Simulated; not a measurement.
# Angle-resolved view of monolayer H-MoS2, part 3 of 3

How far below the vacuum do the levels of monolayer H-MoS2 lie, and where along the normal do they sit?

What experiments report for this system:
- Band energy, valence band maximum at K above that at Gamma: 0.16 eV (scanning tunnelling spectroscopy; monolayer grown on HOPG; 77 K; Difference of STS thresholds assigned to K and Gamma; monolayer on graphite). “Determination of band alignment in the single-layer MoS2/WSe2 heterojunction”, 2015, pmc:4518320.
- Spin–orbit splitting, valence band splitting at K: 144 meV (ARPES, EDC fit, hv=31 eV; MBE-grown epitaxial monolayer islands on graphene/Ir(111); 20 K; From a fit to the energy distribution curve at K; supported on graphene/Ir(111)). “Narrow photoluminescence peak of epitaxial MoS2 on graphene/Ir(111)”, 2018, arxiv:1809.01886.
- Spin–orbit splitting, valence band splitting at K: 145 meV (ARPES; epitaxial monolayer on gold; Literature value cited from ref. 46; epitaxial monolayer on gold, substrate interaction possible). Quoted in “Excitons, trions and Rydberg states in monolayer MoS2 revealed by low temperature photocurrent spectroscopy”, 2020, arxiv:2004.02526.

DFT, PBE, plane-wave PAW, default files, scalar-relativistic (the session's first sound run).

So far, ionisation potential, upper face (eV): step 3 (relaxing the atoms) 5.92.

## 4. Layer-resolved bands, DOS and potential (continued)

Regions along c: top from 10.2 to 14.6 Å, middle from 8.3 to 9.8 Å.

States with weight above 0.08 nearest the zero at K of the zone, within the window kept, -5.8 to 4.2 eV (levels that the program groups as degenerate share a row):

| E (eV) | weight, total | weight, top | weight, middle |
| --- | --- | --- | --- |
| -5.49 | 1.00 | 0.25 | 0.29 |
| -4.65 | 1.00 | 0.33 | 0.12 |
| -4.12 | 1.00 | 0.29 | 0.24 |
| -3.55 | 1.00 | 0.25 | 0.41 |
| -2.92 | 1.00 | 0.40 | 0.06 |
| -2.20 | 1.00 | 0.28 | 0.29 |
| 0.00 | 1.00 | 0.10 | 0.76 |
| 1.78 | 1.00 | 0.05 | 0.74 |
| 3.03 | 1.00 | 0.25 | 0.45 |
| 3.62 | 1.00 | 0.12 | 0.67 |

States with weight above 0.08 nearest the zero at Γ of the zone, within the window kept, -5.8 to 4.2 eV (levels that the program groups as degenerate share a row):

| E (eV) | weight, total | weight, top | weight, middle |
| --- | --- | --- | --- |
| -5.68 | 1.00 | 0.21 | 0.49 |
| -2.57 | 2.00 | 0.23 | 1.27 |
| -1.86 | 1.00 | 0.32 | 0.15 |
| -1.45 | 2.00 | 0.37 | 0.86 |
| -0.09 | 1.00 | 0.20 | 0.41 |
| 2.84 | 2.00 | 0.52 | 0.69 |
| 3.08 | 2.00 | 0.62 | 0.64 |

States with weight above 0.08 nearest the zero at M of the zone, within the window kept, -5.8 to 4.2 eV (levels that the program groups as degenerate share a row):

| E (eV) | weight, total | weight, top | weight, middle |
| --- | --- | --- | --- |
| -5.85 | 1.00 | 0.30 | 0.22 |
| -4.87 | 1.00 | 0.34 | 0.15 |
| -4.11 | 1.00 | 0.22 | 0.45 |
| -3.15 | 1.00 | 0.21 | 0.37 |
| -1.93 | 1.00 | 0.32 | 0.22 |
| -0.90 | 1.00 | 0.34 | 0.16 |
| -0.64 | 1.00 | 0.17 | 0.51 |
| 2.35 | 1.00 | 0.04 | 0.88 |
| 2.85 | 1.00 | 0.08 | 0.72 |
| 3.91 | 1.00 | 0.19 | 0.44 |

The largest force component on a free atom is 0.100 eV/Å. The relaxation held a dispersion term that this run leaves out, so the two needn't agree; the term doesn't enter the levels.

## 5. With spin–orbit coupling

This step: DFT, PBE, plane-wave PAW, default files, with spin-orbit coupling.

Spin–orbit coupling splits and shifts levels of heavy atoms, so the bands are solved again with spinors.

input.yaml

```yaml
crystal:
  lattice:
    - [3.1532989578, 0.0, 0.0]
    - [-1.5766494789, 2.7308370031, 0.0]
    - [0.0, 0.0, 18.08115]
  atoms:
    - { symbol: S, position: [0.0, 0.0, 0.5866639832] }
    - { symbol: Mo, position: [0.6666666667, 0.3333333333, 0.4999369424] }
    - { symbol: S, position: [0.0, 0.0, 0.4132290074] }
kpoints:
  mp_grid: { grid: [12, 12, 1] }
  band_path:
    path:
      - [0.3333333333333, 0.3333333333333, 0.0]
      - [0.0, 0.0, 0.0]
      - [0.5, 0.0, 0.0]
      - [0.3333333333333, 0.3333333333333, 0.0]
    npoints: 20
scf:
  occupations: { method: fermi_dirac, width: 0.02 }
  n_extra_bands: 16
hamiltonian:
  xc: pbe
  pseudopotentials: { kind: paw_fr }
output:
  forces: true
  write_potential: true
  volumetric_format: []
  fatbands: true
magnetization:
  noncollinear: true
  spin_orbit: true
```

Command:

```console
dft run input.yaml --threads 2 --pin off --max-ram 4096MiB --backend cpu --events-out ev --progress --plain --runs-dir out
```

Numbers of over 12 decimals in the logs are rounded to 6 here.

Log:

```text
[...]
non-collinear run that drives no moment, with spin-orbit: no starting moment large enough to seed its density (crystal.atoms[].spin), no starting occupations that ask for one, no magnetisation constraint and no magnetic field, so the semilocal B_xc is pinned to zero
Crystal: 3 atoms, lattice volume = 155.699 Å³
Basis set: ecut = 420 eV, 2989 PW (Γ), exchange–correlation on 48×48×250 points (8 copies of the dense FFT grid, shifted against one another)
Bands: 42, of which v1, the nominal top of the filled ones, is band 26 counted from 1 (25 counted from 0)
Symmetry: 12 space group operations + 12 with time reversal
[...]
k-points: 19 of 144 (time reversal used)
Projection manifold: j_resolved (fully-relativistic pseudo-atomic orbitals)
[...]
SCF iter   1: F=—  HF=-6765.429069 eV  |F-HF|=—  |Δ(HF+E_count)|=         —  Δρ=5.19e-2  dr2=6.39e0  dr2_m=0.00e0 (ungated)  ethr=3.10e-3  |M|=0.00e0 ∫|m|=0.00e0 μB  |m|>n=0.0e0 m-floor=0.0e0 τ_xc=0.0e0  β_m=0.30  ⟨swp⟩=11.8  Hψ=5628  notcnv=0  defer=39
[...]
SCF iter   8: F=-6763.985045 eV  HF=-6763.985045 eV  |F-HF|=9.86e-9  |Δ(HF+E_count)|=   1.63e-9  Δρ=1.03e-5  dr2=7.81e-8  dr2_m=0.00e0 (ungated)  ethr=3.85e-10  |M|=0.00e0 ∫|m|=0.00e0 μB  |m|>n=0.0e0 m-floor=0.0e0 τ_xc=0.0e0  ⟨swp⟩=23.1  Hψ=7910  notcnv=0
SCF 1 converged in 8 iterations: F = -6763.985045 eV  dr2 = 7.81e-8
[...]
SCF converged after 8 iterations
Magnetization: |M| = 0.0000 μB,  M = (+0.0000, +0.0000, +0.0000) μB
Absolute magnetization: 0.0000 μB (∫|m|)
  site 0: m = (+0.0000, +0.0000, +0.0000) μB, |m| = 0.0000 μB  (R = 0.99 Å)
  site 1: m = (+0.0000, +0.0000, +0.0000) μB, |m| = 0.0000 μB  (R = 0.99 Å)
  site 2: m = (+0.0000, +0.0000, +0.0000) μB, |m| = 0.0000 μB  (R = 0.99 Å)
Free energy (F): -6763.985045 eV
[...]
Internal energy: -6763.985045 eV  (E = F + TS)
E sigma→0 (E₀):  -6763.985045 eV
Fermi energy:    0.555181 eV
[...]
--- Forces (eV/Å), atoms counted from 1 ---
  atom   1  S      0.00000000     0.00000000     0.10055103
  atom   2  Mo    -0.00000000     0.00000000     0.00000000
  atom   3  S      0.00000000     0.00000000    -0.10055103
  max |Σ_I F_I| component: 1.41e-16 eV/Å
--- Band table (eV; the first three rows and the last of 19) ---
  k-point 0: bands = [... 22 lower, -1.7681, -1.7681, -0.4447, -0.4447, 2.4338, 2.4338, 2.5135, 2.5135, ... 12 higher]
  k-point 1: bands = [... 22 lower, -1.5251, -1.5251, -0.4882, -0.4882, 2.3267, 2.3267, 2.4196, 2.4196, ... 12 higher]
  k-point 2: bands = [... 22 lower, -1.4565, -1.4565, -0.7024, -0.7024, 1.9389, 1.9389, 2.2736, 2.2736, ... 12 higher]
  k-point 18: bands = [... 22 lower, -2.5789, -2.5555, -0.4363, -0.2895, 1.4125, 1.4152, 2.6540, 2.6865, ... 12 higher]
```

The job ended after 83 s (2 threads of Arm Neoverse V1, shared host; peak memory 0.76 GiB).

Numbers from this step:

* free energy: -6763.9850 eV
* Fermi energy: 0.5552 eV
* gap on the k-mesh: 1.702 eV
* gap on the path: 1.702 eV
* least direct gap on the path: 1.702 eV
* valence top on path: 0 eV
* ionisation potential, upper face: 5.844 eV
* upper vacuum level less the lowest empty level (Kohn–Sham affinity): 4.142 eV
* ionisation potential, lower face: 5.844 eV

The electronic bands at the labelled points (eV, zero at the valence-band maximum; v1 is the highest filled band, c1 the lowest empty one):

| point | v4 | v3 | v2 | v1 | c1 | c2 | c3 | c4 |
| --- | --- | --- | --- | --- | --- | --- | --- | --- |
| K | -2.29 | -2.27 | -0.15 | 0.00 | 1.70 | 1.71 | 2.94 | 2.98 |
| halfway | -1.14 | -1.11 | -0.91 | -0.83 | 1.82 | 1.88 | 2.45 | 2.46 |
| Γ | -1.48 | -1.48 | -0.15 | -0.15 | 2.72 | 2.72 | 2.80 | 2.80 |
| halfway | -1.43 | -1.43 | -0.83 | -0.83 | 2.08 | 2.08 | 2.34 | 2.34 |
| M | -0.98 | -0.98 | -0.71 | -0.71 | 2.27 | 2.27 | 2.78 | 2.78 |
| halfway | -2.01 | -2.00 | -0.43 | -0.32 | 2.13 | 2.18 | 2.98 | 3.13 |
| K | -2.29 | -2.27 | -0.15 | 0.00 | 1.70 | 1.71 | 2.94 | 2.98 |

The two runs compared:

| quantity | this run | base run | difference |
| --- | --- | --- | --- |
| ionisation potential, upper face (eV) | 5.8437 | 5.9188 | -0.0751 |
| upper vacuum level less the lowest empty level (Kohn–Sham affinity) (eV) | 4.1416 | 4.1388 | 0.00280 |
| gap on the k-mesh (eV) | 1.7020 | 1.7800 | -0.0780 |

The two runs differ clearly in the gap on the k-mesh: 1.70 eV against 1.78 eV.

## 6. Density and potential on the grid

This step: DFT, PBE, plane-wave PAW, default files, scalar-relativistic.

The density, the localisation function and the potential are written on the grid, to look at the bonding.

input.yaml

```yaml
crystal:
  lattice:
    - [3.1532989578, 0.0, 0.0]
    - [-1.5766494789, 2.7308370031, 0.0]
    - [0.0, 0.0, 18.08115]
  atoms:
    - { symbol: S, position: [0.0, 0.0, 0.5866639832] }
    - { symbol: Mo, position: [0.6666666667, 0.3333333333, 0.4999369424] }
    - { symbol: S, position: [0.0, 0.0, 0.4132290074] }
kpoints:
  mp_grid: { grid: [12, 12, 1] }
scf:
  occupations: { method: fermi_dirac, width: 0.02 }
  n_extra_bands: 8
hamiltonian:
  xc: pbe
  pseudopotentials: { kind: paw }
output:
  forces: true
  write_density: true
  write_potential: true
  elf: true
  volumetric_format: npy
```

Log:

```text
[...]
Crystal: 3 atoms, lattice volume = 155.699 Å³
Basis set: ecut = 420 eV, 2989 PW (Γ), exchange–correlation on 48×48×250 points (8 copies of the dense FFT grid, shifted against one another)
Bands: 21, of which v1, the nominal top of the filled ones, is band 13 counted from 1 (12 counted from 0)
Symmetry: 12 space group operations
[...]
k-points: 19 of 144 (time reversal used)
[...]
SCF iter   1: F=—  HF=-6762.797845 eV  |F-HF|=—  |Δ(HF+E_count)|=         —  Δρ=3.29e-3  dr2=5.78e-3  ethr=1.77e-3  ⟨swp⟩=9.4  Hψ=2679  notcnv=0  defer=1
[...]
SCF iter   9: F=-6762.806589 eV  HF=-6762.806589 eV  |F-HF|=1.09e-11  |Δ(HF+E_count)|=   7.91e-9  Δρ=2.72e-7  dr2=9.38e-11  ethr=3.63e-12  ⟨swp⟩=9.7  Hψ=2499  notcnv=0
SCF 1 converged in 9 iterations: F = -6762.806589 eV  dr2 = 9.38e-11
[...]
SCF converged after 9 iterations
[...]
Free energy (F): -6762.806589 eV
[...]
Internal energy: -6762.806589 eV  (E = F + TS)
E sigma→0 (E₀):  -6762.806589 eV
Fermi energy:    0.525194 eV
[...]
--- Forces (eV/Å), atoms counted from 1 ---
  atom   1  S      0.00000000     0.00000000     0.09953705
  atom   2  Mo     0.00000000     0.00000000     0.00000000
  atom   3  S      0.00000000     0.00000000    -0.09953705
  max |Σ_I F_I| component: 1.25e-16 eV/Å
--- Band table (eV; the first three rows and the last of 19) ---
  k-point 0: bands = [... 9 lower, -2.2212, -1.8110, -1.8110, -0.4505, 2.4757, 2.4757, 2.7108, 2.7108, ... 4 higher]
  k-point 1: bands = [... 9 lower, -2.6711, -1.9799, -1.5262, -0.4934, 2.3367, 2.4134, 2.5914, 2.6584, ... 4 higher]
  k-point 2: bands = [... 9 lower, -2.5156, -2.3767, -1.4560, -0.7063, 1.9415, 2.2771, 2.3161, 3.0740, ... 4 higher]
  k-point 18: bands = [... 9 lower, -3.9158, -3.2844, -2.5667, -0.3649, 1.4151, 2.6680, 3.2512, 4.6401, ... 4 higher]
```

Run time: 4.4 s. Hardware: 2 threads; peak memory 0.38 GiB; 8.6 s of CPU time.

Numbers from this step:

```yaml
free_energy: -6762.8066 eV
fermi_energy: 0.5252 eV
gap_on_the_k_mesh: 1.780 eV
ionisation_potential_upper_face: 5.919 eV
upper_vacuum_level_less_the_lowest_empty_level_kohn_sham_affinity: 4.139 eV
ionisation_potential_lower_face: 5.919 eV
```

ELF in the ca plane at fractional y = 0.000, with atoms of S within 0.2 Å of it. It is the smooth field of the valence electrons, not physical close to the nuclei.

Ten even steps from '0' (0.00) to '9' (0.94), each cell a mean:
```
00000000000014799726732573499862000000000000
00000000000002589988621488898741000000000000
00000000000000135676322246664200000000000000
00000000000000000121134112110000000000000000
00000000000000012343123124431000000000000000
00000000000001368887521368887420000000000000
00000000000013799867732586799852000000000000
00000000000025899604732561299963100000000000
```
Columns run along c (18.1 Å), rows up along a (3.2 Å). Atoms in or near the plane, at fractional coordinates: S at (0.59, 0.00), S at (0.41, 0.00).

Valence density in the ca plane at fractional y = 0.000, with atoms of S within 0.2 Å of it. It is the smooth field of the valence electrons, not physical close to the nuclei.

Values in units of 1e-1 e/Å³, 5 rows by 16 columns, each cell a mean:
```
0.0 0.0 0.0 0.0 0.0 1.8 9.1 6.6 5.2 9.5 3.2 0.1 0.0 0.0 0.0 0.0
0.0 0.0 0.0 0.0 0.0 0.5 4.0 4.5 4.5 4.5 0.9 0.0 0.0 0.0 0.0 0.0
0.0 0.0 0.0 0.0 0.0 0.2 1.6 4.3 5.3 1.9 0.4 0.0 0.0 0.0 0.0 0.0
0.0 0.0 0.0 0.0 0.0 0.9 6.2 5.0 4.5 6.8 1.5 0.0 0.0 0.0 0.0 0.0
0.0 0.0 0.0 0.0 0.0 2.2 8.2 6.8 5.4 8.3 3.9 0.1 0.0 0.0 0.0 0.0
```
Columns run along c (18.1 Å), rows up along a (3.2 Å). Atoms in or near the plane, at fractional coordinates: S at (0.59, 0.00), S at (0.41, 0.00).

Electrostatic potential energy in the ca plane at fractional y = 0.000, with atoms of S within 0.2 Å of it. With pseudopotentials it is smooth inside the atoms' cores, unlike the true potential.

Ten even steps from '0' (-35 eV) to '9' (6 eV), each cell a mean:
```
99999999999999995000588720017999999999999999
99999999999999997324777762268999999999999999
99999999999999999888765788889999999999999999
99999999999999999998743688999999999999999999
99999999999999999988754688999999999999999999
99999999999999998656777776689999999999999999
99999999999999996101688740038999999999999999
99999999999999994010488711117999999999999999
```
Columns run along c (18.1 Å; values clipped at the 3rd and 97th percentile), rows up along a (3.2 Å). Atoms in or near the plane, at fractional coordinates: S at (0.59, 0.00), S at (0.41, 0.00).

## 7. Spin texture

This step: DFT, PBE, plane-wave PAW, default files, with spin-orbit coupling.

With spinors each state has a spin direction, which spin-resolved photoemission measures; a small grid round the zone centre shows its winding.

input.yaml

```yaml
crystal:
  lattice:
    - [3.1532989578, 0.0, 0.0]
    - [-1.5766494789, 2.7308370031, 0.0]
    - [0.0, 0.0, 18.08115]
  atoms:
    - { symbol: S, position: [0.0, 0.0, 0.5866639832] }
    - { symbol: Mo, position: [0.6666666667, 0.3333333333, 0.4999369424] }
    - { symbol: S, position: [0.0, 0.0, 0.4132290074] }
kpoints:
  mp_grid: { grid: [12, 12, 1] }
  band_path:
    path:
      - [-0.1254658, -0.0459237, 0.0]
      - [-0.0940993, -0.0616069, 0.0]
      - [-0.0627329, -0.0772901, 0.0]
      - [-0.0313664, -0.0929733, 0.0]
      - [0.0, -0.1086566, 0.0]
      - [0.0313664, -0.1243398, 0.0]
      # [... 73 more points ...]
      - [0.0940993, 0.0616069, 0.0]
      - [0.1254658, 0.0459237, 0.0]
    npoints: 1
scf:
  occupations: { method: fermi_dirac, width: 0.02 }
  n_extra_bands: 16
hamiltonian:
  xc: pbe
  pseudopotentials: { kind: paw_fr }
output:
  forces: true
  write_potential: true
  volumetric_format: []
  fatbands: true
magnetization:
  noncollinear: true
  spin_orbit: true
```

Log:

```text
[...]
Crystal: 3 atoms, lattice volume = 155.699 Å³
Basis set: ecut = 420 eV, 2989 PW (Γ), exchange–correlation on 48×48×250 points (8 copies of the dense FFT grid, shifted against one another)
Bands: 42, of which v1, the nominal top of the filled ones, is band 26 counted from 1 (25 counted from 0)
Symmetry: 12 space group operations + 12 with time reversal
[...]
k-points: 19 of 144 (time reversal used)
Projection manifold: j_resolved (fully-relativistic pseudo-atomic orbitals)
[...]
SCF iter   1: F=—  HF=-6765.429069 eV  |F-HF|=—  |Δ(HF+E_count)|=         —  Δρ=5.19e-2  dr2=6.39e0  dr2_m=0.00e0 (ungated)  ethr=3.10e-3  |M|=0.00e0 ∫|m|=0.00e0 μB  |m|>n=0.0e0 m-floor=0.0e0 τ_xc=0.0e0  β_m=0.30  ⟨swp⟩=11.8  Hψ=5628  notcnv=0  defer=39
[...]
SCF iter   8: F=-6763.985045 eV  HF=-6763.985045 eV  |F-HF|=9.86e-9  |Δ(HF+E_count)|=   1.63e-9  Δρ=1.03e-5  dr2=7.81e-8  dr2_m=0.00e0 (ungated)  ethr=3.85e-10  |M|=0.00e0 ∫|m|=0.00e0 μB  |m|>n=0.0e0 m-floor=0.0e0 τ_xc=0.0e0  ⟨swp⟩=23.1  Hψ=7910  notcnv=0
SCF 1 converged in 8 iterations: F = -6763.985045 eV  dr2 = 7.81e-8
[...]
SCF converged after 8 iterations
Magnetization: |M| = 0.0000 μB,  M = (+0.0000, +0.0000, +0.0000) μB
Absolute magnetization: 0.0000 μB (∫|m|)
  site 0: m = (+0.0000, +0.0000, +0.0000) μB, |m| = 0.0000 μB  (R = 0.99 Å)
  site 1: m = (+0.0000, +0.0000, +0.0000) μB, |m| = 0.0000 μB  (R = 0.99 Å)
  site 2: m = (+0.0000, +0.0000, +0.0000) μB, |m| = 0.0000 μB  (R = 0.99 Å)
Free energy (F): -6763.985045 eV
[...]
Internal energy: -6763.985045 eV  (E = F + TS)
E sigma→0 (E₀):  -6763.985045 eV
Fermi energy:    0.555181 eV
[...]
--- Forces (eV/Å), atoms counted from 1 ---
  atom   1  S      0.00000000     0.00000000     0.10055103
  atom   2  Mo    -0.00000000     0.00000000     0.00000000
  atom   3  S      0.00000000     0.00000000    -0.10055103
  max |Σ_I F_I| component: 1.41e-16 eV/Å
--- Band table (eV; the first three rows and the last of 19) ---
  k-point 0: bands = [... 22 lower, -1.7681, -1.7681, -0.4447, -0.4447, 2.4338, 2.4338, 2.5135, 2.5135, ... 12 higher]
  k-point 1: bands = [... 22 lower, -1.5251, -1.5251, -0.4882, -0.4882, 2.3267, 2.3267, 2.4196, 2.4196, ... 12 higher]
  k-point 2: bands = [... 22 lower, -1.4565, -1.4565, -0.7024, -0.7024, 1.9389, 1.9389, 2.2736, 2.2736, ... 12 higher]
  k-point 18: bands = [... 22 lower, -2.5789, -2.5555, -0.4363, -0.2895, 1.4125, 1.4152, 2.6540, 2.6865, ... 12 higher]
```

Wall time 92 s (2 threads); peak memory 0.81 GiB; 3 min of CPU time.

This step gave:

| Quantity | Value |
| --- | --- |
| free energy | -6763.9850 eV |
| Fermi energy | 0.5552 eV |
| gap on the k-mesh | 1.702 eV |
| ionisation potential, upper face | 5.844 eV |
| upper vacuum level less the lowest empty level (Kohn–Sham affinity) | 4.142 eV |
| ionisation potential, lower face | 5.844 eV |

Band 23 along the map's middle row and column:

| kx (1/Å) | ky (1/Å) | E (eV) | <σx> | <σy> | <σz> |
| --- | --- | --- | --- | --- | --- |
| 0.00 | -0.25 | -1.17 | 0.89 | -0.45 | 0.04 |
| -0.25 | 0.00 | -1.15 | 0.00 | 0.00 | 0.99 |
| 0.25 | 0.00 | -1.15 | 0.00 | 0.00 | -0.99 |
| 0.00 | 0.25 | -1.17 | -0.21 | -0.62 | 0.75 |

Over the map, band 23 has a mean tangential spin of +0.02, a mean radial spin of -0.00 and a mean |σz| of 0.97, mostly out of the plane. Bands are counted by energy, so a crossing mixes characters, and in degenerate pairs only the sum is defined.

## 8. Summary of results

```
ionisation potential          : 5.92 eV
electron affinity (Kohn–Sham) : 4.14 eV
```

**Reading.** The valence top of monolayer H-MoS2 lies 5.92 eV below the vacuum and the lowest empty level 4.14 eV without spin–orbit coupling (5.84 and 4.14 eV with it). The gap on the path is direct at K; with spin–orbit coupling it is direct at K, 1.70 eV. The scalar-relativistic gap is 0.83 eV wider than in the crystal as given, the usual direction, since the bands that disperse along the stacking narrow in few sheets; relaxation of the sheet may add to it. At 1486.7 eV the valence spectrum has its highest listed peaks within 13 eV at 0.7 eV (Mo 4d), 1.8 eV (Mo 4d), 3.2 eV (Mo 4d), 3.8 eV (mixed, Mo 4d leading) and 12.3 eV (S 3s). The shell named is the one with most of the intensity, cross sections included, not always the one with most states there. In the main run, from 1486.7 eV towards hard X-rays the S 3s share grows by 37 points, as its cross section falls more slowly with photon energy than those of the shells it gains on. With spin-orbit coupling on, the ionisation potential moves from 5.92 to 5.84 eV. Against experiment, the valence top at K less that at Γ, with spin–orbit coupling, is 0.15 eV here and 0.16 eV measured (“Determination of band alignment in the single-layer MoS2/WSe2 heterojunction”, 2015, pmc:4518320), alike to 0.05 eV. Against experiment, the spin–orbit splitting of the valence top at K is 0.15 eV here and 0.14 eV measured (“Narrow photoluminescence peak of epitaxial MoS2 on graphene/Ir(111)”, 2018, arxiv:1809.01886), alike to 0.05 eV. The measured sheets lay on substrates, which the free-standing cell leaves out. The affinity uses the Kohn–Sham gap, which is too small, so the true affinity is lower and the true ionisation potential usually higher.

[Logs are printed without paths, hosts, clocks, repeated set-up lines and the standing remarks that a program may print on its own settings, such as how far it seeks lower states.]

[Hosts, paths, dates, database ids (printed as entryN), source tags and the programs' standing remarks are cut or masked in the printed files.]

[Maps of the electrostatic potential energy from the program leave out the sawtooth potential of an applied field or a dipole correction, so their vacuum need not be flat; work functions include it.]
